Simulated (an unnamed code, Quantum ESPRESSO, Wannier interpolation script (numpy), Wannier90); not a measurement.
# TaRu: spin Hall conductivity from Wannier functions, part 2 of 2

Aim: the intrinsic spin Hall conductivity of TaRu and its change with filling.

Quantum ESPRESSO and Wannier90; PBE, plane waves, spinors with spin–orbit coupling; Wannier interpolation.

So far. Step 2 (Self-consistent run): The run, held to time reversal, converged; its Fermi energy lies at 21.36 eV on this program's zero.

### Step 7. Check of the interpolation

Level of this step: PBE plane-wave DFT on spinors with spin-orbit coupling, PseudoDojo norm-conserving fully relativistic potentials; Wannier interpolation (Wannier90).

Before any sum the model is held against the path.

Contents of w.win:

```
(the same file with)
geninterp = true
```

Run with:

```sh
> OMP_NUM_THREADS=1 postw90.x w > geninterp.out
```

What it wrote:

```text
[excerpt: banners, tables of k-points and intermediate centres left out]
                                    SYSTEM
                                    ------
                              Lattice Vectors (Ang)
                    a_1     3.053000   0.000000   0.000000
                    a_2     0.000000   3.053000   0.000000
                    a_3     0.000000   0.000000   3.389000
                   Unit Cell Volume:      31.58822  (Ang^3)
                        Reciprocal-Space Vectors (Ang^-1)
                    b_1     2.058036   0.000000   0.000000
                    b_2     0.000000   2.058036   0.000000
                    b_3     0.000000   0.000000   1.853994
 *----------------------------------------------------------------------------*
 |   Site       Fractional Coordinate          Cartesian Coordinate (Ang)     |
 +----------------------------------------------------------------------------+
 | ta   1   0.50000   0.50000   0.50000   |    1.52650   1.52650   1.69450    |
 | ru   1   0.00000   0.00000   0.00000   |    0.00000   0.00000   0.00000    |
 *----------------------------------------------------------------------------*
 *-------------------------------- POSTW90 -----------------------------------*
 |  Number of Wannier Functions               :                36             |
 |  Number of electrons per state             :                 1             |
 |  Scissor shift applied to conduction bands :             0.000             |
 |  Number of valence bands                   :       not defined             |
 |  Fermi energy (eV)                         :             0.000             |
 |  Output verbosity (1=low, 5=high)          :                 1             |
 |  Timing Level (1=low, 5=high)              :                 1             |
[... cut ...]
 *----------------------------------------------------------------------------*
 *----------------------------------------------------------------------------*
 *------------------------Generic Band Interpolation--------------------------*
 |  Compute Properties at given k-points      :                 T             |
 |  Calculate band gradients                  :                 F             |
 |  Write data into a single file             :                 T             |
 *----------------------------------------------------------------------------*
 *---------------------------------- K-MESH ----------------------------------*
 +----------------------------------------------------------------------------+
 |                    Distance to Nearest-Neighbour Shells                    |
 |                    ------------------------------------                    |
 |          Shell             Distance (Ang^-1)          Multiplicity         |
 |          -----             -----------------          ------------         |
 +----------------------------------------------------------------------------+
 | The b-vectors are chosen automatically                                     |
 | The following shells are used:                       1,  2                 |
 +----------------------------------------------------------------------------+
 |                        Shell   # Nearest-Neighbours                        |
 |                        -----   --------------------                        |
 |                          1               4                                 |
 |                          2               2                                 |
 +----------------------------------------------------------------------------+
 | Completeness relation is fully satisfied [Eq. (B1), PRB 56, 12847 (1997)]  |
 +----------------------------------------------------------------------------+
 |                  b_k Vectors (Ang^-1) and Weights (Ang^2)                  |
 |                  ----------------------------------------                  |
 |            No.         b_k(x)      b_k(y)      b_k(z)        w_b           |
 |            ---        --------------------------------     --------        |
 +----------------------------------------------------------------------------+
 |                           b_k Directions (Ang^-1)                          |
 |                           -----------------------                          |
 |            No.           x           y           z                         |
 |            ---        --------------------------------                     |
 +----------------------------------------------------------------------------+
 Reading restart information from file w.chk :
 written on   at 19:45:15 ... done
 *---------------------------------------------------------------------------*
 |                      Generic Band Interpolation routines                  |
 *---------------------------------------------------------------------------*
 |                                All done.                                  |
 *---------------------------------------------------------------------------*
 *===========================================================================*
 *===========================================================================*
 All done: postw90 exiting
```

Wannier model against the run's bands. The electronic bands at the labelled points (eV, zero at the Fermi level; # counts the bands kept):

```csv
point,#9,#10,#11,#12,#13,#14,#15,#16
Γ,-2.21,-2.21,-1.43,-1.43,0.53,0.53,1.89,1.89
halfway,-1.86,-1.86,-1.67,-1.67,-0.01,-0.01,1.09,1.09
X,-2.00,-2.00,-1.92,-1.92,-1.09,-1.09,-0.63,-0.63
halfway,-2.47,-2.47,-1.52,-1.52,0.80,0.80,0.98,0.99
M,0.34,0.34,1.06,1.06,1.21,1.21,1.74,1.74
halfway,-2.30,-2.30,-2.05,-2.05,0.45,0.45,1.18,1.18
Γ,-2.21,-2.21,-1.43,-1.43,0.53,0.53,1.89,1.89
halfway,-2.01,-2.01,-1.16,-1.16,-0.68,-0.68,1.52,1.52
Z,-1.88,-1.88,-1.61,-1.61,-0.76,-0.76,0.19,0.19
halfway,-2.52,-2.52,-1.95,-1.95,-0.58,-0.58,0.07,0.07
R,-0.71,-0.71,0.30,0.30,0.61,0.61,0.97,0.97
```

The same for DFT:

```csv
point,#9,#10,#11,#12,#13,#14,#15,#16
Γ,-2.21,-2.21,-1.43,-1.43,0.53,0.53,1.89,1.89
X,-2.00,-2.00,-1.91,-1.91,-1.09,-1.09,-0.62,-0.62
M,0.34,0.34,1.02,1.02,1.24,1.24,1.70,1.70
Γ,-2.21,-2.21,-1.43,-1.43,0.53,0.53,1.89,1.89
Z,-1.88,-1.88,-1.61,-1.61,-0.76,-0.76,0.19,0.19
R,-0.71,-0.71,0.27,0.27,0.63,0.63,0.95,0.95
```

Numbers from this step:

```yaml
miss_along_the_path_near_the_fermi_energy_r_m_s: 0.0146 eV
miss_along_the_path_near_the_fermi_energy_largest: 0.0687 eV
```

### Step 8. Interpolation on dense meshes

The spin Berry curvature peaks sharply where spin–orbit coupling splits states near the Fermi energy, so the sum is repeated on finer meshes, and a temperature smooths the occupation step.

A script takes Wannier90's subspace and gauge as they are, with no iterations of its own, and reads the exact spin matrices. Pairs of states closer than 0.02 eV are damped in the spin and orbital sums (the key broadening serves the optics alone). Meshes are rounded to multiples of the Wannier mesh, and the results are averaged over the point group, which imposes its zeros and equalities. The key l_leaves_out drops the listed p shells from the orbital operator. 

Contents of berry.in:

```
seed = w
model = wannier90
reduce_mesh = true
fermi_energy = 21.35890
temperature = 100
threads = 2
electrons = 13
meshes = 20 20 16  40 40 32  60 60 48
outer_window = 12.57 63.34
frozen_window = 12.57 24.36
l_leaves_out = 2 5  # p shells of the metals
broadening = 0.2
```

Run with:

```sh
> python berry.py berry.in
```

What it wrote:

```text
Wannier interpolation of Berry-phase quantities

 bands 74, functions 36, k-points 100 (5 5 4), neighbours 6
 states in the outer window: 68 to 72; frozen: 16 to 22
 subspace: Omega_I = 32.1933 A^2 [...]; least singular value of the projections 4.69e-02; [...]; share on the trial orbitals 0.9741
 total spread 38.5421 A^2
   n      centre (A)                     spread (A^2)
   1    1.5277    2.3616    1.6945     1.2162
   2    1.5259    0.6914    1.6945     1.2162
   3    1.5265    1.5265    2.6093     1.0972
   4    1.5265    1.5265    0.7797     1.0972
   5    2.3616    1.5253    1.6945     1.2162
   6    0.6914    1.5271    1.6945     1.2162
[...]
sums are averaged over 32 operations of the point group (16 with time reversal)
 Fermi level of the model for 13 electrons at 100 K: 21.4536 eV (+95 meV from the typed one)
 model ready after 13 s

 anomalous Hall conductivity at the Fermi level (S/cm)
   mesh            T = 0: yz          zx          xy    |  T: yz          zx          xy       seconds   points summed
   20   20   16          0.0         0.0         0.0  |         0.0         0.0         0.0      10.5      6400
   40   40   32          0.0         0.0         0.0  |         0.0         0.0         0.0      12.1      7500
   60   60   48          0.0         0.0         0.0  |         0.0         0.0         0.0      30.6     19600
 mesh 20 20 16: spin Hall z:xy x:yz y:zx      54.7     213.0      60.1; orbital    3600.0    2365.8    3332.2; Nernst   0.000   0.000   0.000
 mesh 40 40 32: spin Hall z:xy x:yz y:zx      57.8     225.2      61.3; orbital    3614.5    2438.0    3274.0; Nernst   0.000   0.000   0.000
 mesh 60 60 48: spin Hall z:xy x:yz y:zx      56.9     206.2      51.0; orbital    3589.1    2440.4    3296.9; Nernst   0.000   0.000   0.000
 largest part removed by the averaging on the shifted mesh 20 20 16 (noise of model and mesh): ahc 3, shc 8, ohc 52

 at the Fermi level, T = 100 K: states below 13.000, density of states 1.901 /eV a cell
[...]
plasma energies xx yy zz (eV):    6.665    6.665    6.497
[...]
spin Hall conductivity ((hbar/e) S/cm); rows current, columns field
   x         0.0        0.0        0.0
             0.0        0.0      206.2
             0.0      -51.0        0.0
   y         0.0        0.0     -206.2
             0.0        0.0        0.0
            51.0        0.0        0.0
   z         0.0       56.9        0.0
           -56.9        0.0        0.0
             0.0        0.0        0.0
 orbital (atom-centred) Hall conductivity ((hbar/e) S/cm); rows current, columns field
   x         0.0        0.0        0.0
             0.0        0.0     2440.4
             0.0    -3296.9        0.0
   y         0.0        0.0    -2440.4
             0.0        0.0        0.0
          3296.9        0.0        0.0
   z         0.0     3589.1        0.0
         -3589.1        0.0        0.0
             0.0        0.0        0.0
[...]
done after 67 s
```

It took 67 s on 2 threads; peak memory 0.54 GiB; 2.2 min of CPU time.

Counting electrons on the dense mesh moves the Fermi energy by +95 meV from the typed one; the mesh and smearing of the self-consistent run and the miss of the model all enter. All sums of the script use the moved value.

The model follows the run's bands within 1.5 eV of the Fermi energy to 15 meV r.m.s. and 69 meV at worst, inside the 50 and 400 meV that were set as limits.

On the meshes from coarse to fine the spin Hall component z:xy at 100 K reads 55, 58 and 57 (hbar/e) S/cm. The last step changes it by about 2 %, so at the Fermi energy the sum has settled for this model.

T = 100 K, mesh [60, 60, 48]. The spin Hall conductivity by shift of the Fermi energy, zero at the neutral filling; values in (hbar/e) S/cm:

```csv
shift of the Fermi energy (eV),z:xy,x:yz,y:zx
-1.50,-24.8,32.4,9.7
-1.40,-9.4,45.5,98.5
-1.30,-74.7,69.4,169
-1.20,-82.6,136,198
-1.10,-24.8,140,152
-1.00,13.8,96.8,109
-0.90,27.6,97.4,113
-0.80,39,158,181
-0.65,43.2,413,460
-0.55,65.1,342,353
-0.45,78.2,275,262
-0.35,78.6,218,174
-0.25,78.4,169,96.5
-0.15,66.6,151,64.6
-0.05,59.7,180,56.5
0.00,56.9,206,51
0.05,49,241,59.2
0.15,2.5,222,60.5
0.25,-29.3,106,-14.9
0.35,58.6,-116,-174
0.45,184,-183,-227
0.55,313,-266,-316
0.65,451,-370,-416
0.80,514,-379,-458
0.90,720,-326,-346
1.00,830,-458,-459
1.10,822,-674,-642
1.20,773,-755,-712
1.30,616,-598,-546
1.40,393,-486,-450
1.50,188,-461,-450
```

The orbital current is built from atom-centred L of d and f shells and p of p-block atoms; its size, and at times its sign, hang on that choice and on the model.

T = 100 K, mesh [60, 60, 48]. Table of orbital Hall conductivity by shift of the Fermi energy, zero at the neutral filling; values in (hbar/e) S/cm:

```csv
shift of the Fermi energy (eV),z:xy,x:yz,y:zx
-1.50,2610,3771,2930
-1.40,2621,3826,2797
-1.30,2623,3890,2744
-1.20,2593,3965,2705
-1.10,2589,4025,2703
-1.00,2656,4074,2681
-0.90,2706,4112,2667
-0.80,2740,4121,2670
-0.65,2809,3868,2777
-0.55,2927,3639,2925
-0.45,3026,3384,3037
-0.35,3127,3118,3122
-0.25,3223,2887,3223
-0.15,3324,2655,3376
-0.05,3460,2485,3411
0.00,3589,2440,3297
0.05,3734,2449,3116
0.15,4046,2607,2769
0.25,4366,3155,2778
0.35,4725,3668,2908
0.45,4967,3744,2829
0.55,4874,3526,2705
0.65,4776,3296,2362
0.80,4554,3024,1792
0.90,4924,3084,1256
1.00,5510,3227,681
1.10,6325,3282,-53.1
1.20,7054,3330,-793
1.30,6987,3302,-866
1.40,6498,3171,-534
1.50,5512,3054,102
```

Lorentzian half width 0.2 eV; sound only where both levels lie in the frozen window. The interband conductivity by photon energy:

```csv
photon energy (eV),Re xx = Re yy (S/cm),Re zz (S/cm)
0.000,1935,2394
0.200,2275,2508
0.400,2636,2224
0.600,2895,2269
0.800,3365,2505
1.000,3920,2806
1.200,4469,3014
1.400,5159,3302
1.600,5938,3794
1.800,6603,4376
2.000,7255,5237
2.200,8188,6488
2.400,9181,7867
2.600,9553,8884
2.800,9423,9899
3.000,9436,10865
3.200,9378,11598
3.400,8820,11843
3.600,8337,11565
3.800,8159,10878
4.000,8279,10373
4.200,8498,10071
4.400,8813,9856
4.600,9048,9720
4.800,9117,9661
5.000,9062,9562
5.200,8996,9551
5.400,8968,9690
5.600,9083,10055
5.800,9080,9697
6.000,8802,8769
```

### Step 9. Spin Hall conductivity by postw90

postw90 gives one component by its own formula, as a check of size and sign.

Contents of w.win:

```
(the same file with)
berry = true
berry_task = shc
shc_method = qiao
berry_kmesh = 15 15 12
shc_alpha = 1
shc_beta = 2
shc_gamma = 3
kubo_adpt_smr = false
kubo_smr_fixed_en_width = 0.05
fermi_energy_min = 20.3589
fermi_energy_max = 22.3589
fermi_energy_step = 0.1
```

Run with:

```sh
> OMP_NUM_THREADS=1 mpirun -n 2 postw90.x w > shc.out
```

What it wrote:

```text
[excerpt: banners, tables of k-points and intermediate centres left out]
                                    SYSTEM
                                    ------
                              Lattice Vectors (Ang)
                    a_1     3.053000   0.000000   0.000000
                    a_2     0.000000   3.053000   0.000000
                    a_3     0.000000   0.000000   3.389000
                   Unit Cell Volume:      31.58822  (Ang^3)
                        Reciprocal-Space Vectors (Ang^-1)
                    b_1     2.058036   0.000000   0.000000
                    b_2     0.000000   2.058036   0.000000
                    b_3     0.000000   0.000000   1.853994
 *----------------------------------------------------------------------------*
 |   Site       Fractional Coordinate          Cartesian Coordinate (Ang)     |
 +----------------------------------------------------------------------------+
 | ta   1   0.50000   0.50000   0.50000   |    1.52650   1.52650   1.69450    |
 | ru   1   0.00000   0.00000   0.00000   |    0.00000   0.00000   0.00000    |
 *----------------------------------------------------------------------------*
 *-------------------------------- POSTW90 -----------------------------------*
 |  Number of Wannier Functions               :                36             |
 |  Number of electrons per state             :                 1             |
 |  Scissor shift applied to conduction bands :             0.000             |
 |  Number of valence bands                   :       not defined             |
 |  Fermi energy     :      21 steps from   20.359 to   22.359 eV             |
 |  Output verbosity (1=low, 5=high)          :                 1             |
 |  Timing Level (1=low, 5=high)              :                 1             |
[... cut ...]
 +----------------------------------------------------------------------------+
 | Completeness relation is fully satisfied [Eq. (B1), PRB 56, 12847 (1997)]  |
 +----------------------------------------------------------------------------+
 |                  b_k Vectors (Ang^-1) and Weights (Ang^2)                  |
 |                  ----------------------------------------                  |
 |            No.         b_k(x)      b_k(y)      b_k(z)        w_b           |
 |            ---        --------------------------------     --------        |
 +----------------------------------------------------------------------------+
 |                           b_k Directions (Ang^-1)                          |
 |                           -----------------------                          |
 |            No.           x           y           z                         |
 |            ---        --------------------------------                     |
 +----------------------------------------------------------------------------+
 Reading restart information from file w.chk :
 written on   at 19:45:15 ... done
 Reading overlaps from w.mmn in get_AA_R
 Reading spin matrices from w.spn in get_SS_R : Created
 Reading spin matrices from w.spn in get_SHC_R : Created
 Reading overlaps from w.mmn in get_SHC_R
 Properties calculated in module  b e r r y
   * Spin Hall Conductivity
     Qiao's SHC (Phys.Rev.B 98.214402)
     Fermi energy scan
 Calculation started
   k-points       wall      diff
 Interpolation grid: 15 15 12
 Using fixed smearing
       fixed smearing width    0.050 eV
 Output data files related to Spin Hall conductivity:
   * w-shc-fermiscan.dat
 All done: postw90 exiting
```

T = 0 K, mesh [15, 15, 12]. The spin Hall conductivity, z:xy by shift of the Fermi energy, zero at the Fermi energy typed for the model:

```csv
shift of the Fermi energy (eV),"spin Hall conductivity, z:xy ((hbar/e) S/cm)"
-1.000,-38.5
-0.900,66.9
-0.800,67.4
-0.700,67.5
-0.600,63.1
-0.500,98.4
-0.400,90.5
-0.300,62.8
-0.200,140
-0.100,142
0.000,122
0.100,109
0.200,99.1
0.300,74.7
0.400,88.6
0.500,242
0.600,341
0.700,258
0.800,469
0.900,394
1.000,698
```

The scan is centred on the Fermi energy typed for the model. At zero temperature and on this coarse mesh it is a rough check: at zero shift it gives 122, and the dense sum at 100 K gave 56.9 for this component, at a Fermi energy moved by +95 meV. The two also damp close pairs of states differently (0.05 and 0.02 eV), which matters where spin–orbit splittings are that small.

### Step 10. Size in conductance quanta

The volume an atom is 15.79 Å³, and its cube root, d = 2.51 Å, serves as a length scale. One conductance quantum over that length gives (e²/h)/d = 3.874×10⁻⁵ S / 2.51×10⁻⁸ cm = 1543 S/cm. The computed 57 (ħ/e) × S/cm is 0.04 of that. For a sample with a resistivity of 50 μΩ cm (σ = 2×10⁴ S/cm, a value assumed for the example) the spin Hall angle, θ = (2e/ħ) σ_s/σ, would be 2 × 57/20000 = 0.57 %; authors who leave out the factor 2 quote half of that.

### Step 11. What came out

* spin Hall conductivity z:xy (spin:current,field) at 100 K: 57 (hbar/e) S/cm
* orbital Hall conductivity z:xy at 100 K, atom-centred L of d and f shells and p of p-block atoms: 3589 (hbar/e) S/cm
* Wannier functions: 36, miss along the path 15 meV r.m.s. near the Fermi energy

What this shows: The spin Hall conductivity z:xy is 57 (hbar/e) S/cm, a small value. The largest component of the tensor is another one, x:yz with 206 on the last mesh and 225 on the one before. Only the intrinsic part is computed; wherever there are carriers, scattering adds side-jump and skew parts of either sign.

[Logs and program files are shortened in this print: banners, set-up blocks, solver, clock and traceback lines can be left out without a mark of their own.]

[Logs are printed without paths, hosts, clocks, repeated set-up lines and the standing remarks that a program may print on its own settings, such as how far it seeks lower states.]

[Hosts, paths, dates, database ids (printed as entryN), source tags and the programs' standing remarks are cut or masked in the printed files.]

[Where a cell is said to come from a database of computed structures, the database is the Materials Project.]

[Lattice constants of own cells that a recipe calls measured were typed without a cited source.]

[This study's Quantum ESPRESSO runs used version 7.5.]
